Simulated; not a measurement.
# Direct or indirect: MoO2F2 sheet (Amm2)

```
CELL_PARAMETERS angstrom
4.00437 0.00175 0.00000
-0.01505 4.00434 0.00000
0.00000 0.00000 18.56000
ATOMIC_POSITIONS crystal
Mo 0.01691 0.98309 0.50000
F 0.92384 0.07616 0.40418
F 0.92384 0.07616 0.59582
O 0.44469 0.03227 0.50000
O 0.96773 0.55531 0.50000
```

Method: PBE, independent particles, without spin-orbit coupling, line width 0.05 eV (Gaussian). The band structure gives a fundamental gap of 3.05 eV. The spectrum of vertical transitions near the edge:

```tsv
E (eV)	absorbance (%), E ∥ xy
2.58	0.00
2.70	0.00
2.82	0.00
2.94	0.00
3.06	0.00
3.18	0.00
3.30	0.00
3.42	0.00
3.54	0.00
3.66	0.00
3.78	0.00
3.90	0.00
4.02	0.42
4.14	4.02
4.26	6.38
4.38	16.34
4.50	7.77
4.62	5.68
4.74	6.06
4.86	6.95
4.98	18.88
5.10	25.58
5.22	5.56
5.34	4.41
```

(1) Is the gap direct or indirect, and about where do vertical transitions set in?

Results:

(1) Indirect, by the band path, whose least direct gap is 4.08 eV. The curves fit this: they stay near zero above 3.05 eV and rise only from about 4.1 eV, though a forbidden direct transition would look alike. Lines are broadened by 0.05 eV, which spreads the edge, and phonons, which would give weak absorption from the fundamental gap up, are left out.

Cells made by substitution are models, which may or may not match a known phase.

Wall times of the underlying runs (PBE, MoO2F2, 5 atoms, k-mesh 7×7×1, cutoff 420 eV), all on 4 threads of AMD EPYC 9R45 (Zen 5), shared host:

| run | dense mesh | wall time |
| --- | --- | --- |
| cell relaxation | – | 15 s |
| SCF and bands | – | 2.7 s |
| SCF and optical response | 10×10×1 | 17 s |

[Logs are printed without paths, hosts, clocks, repeated set-up lines and the standing remarks that a program may print on its own settings, such as how far it seeks lower states.]
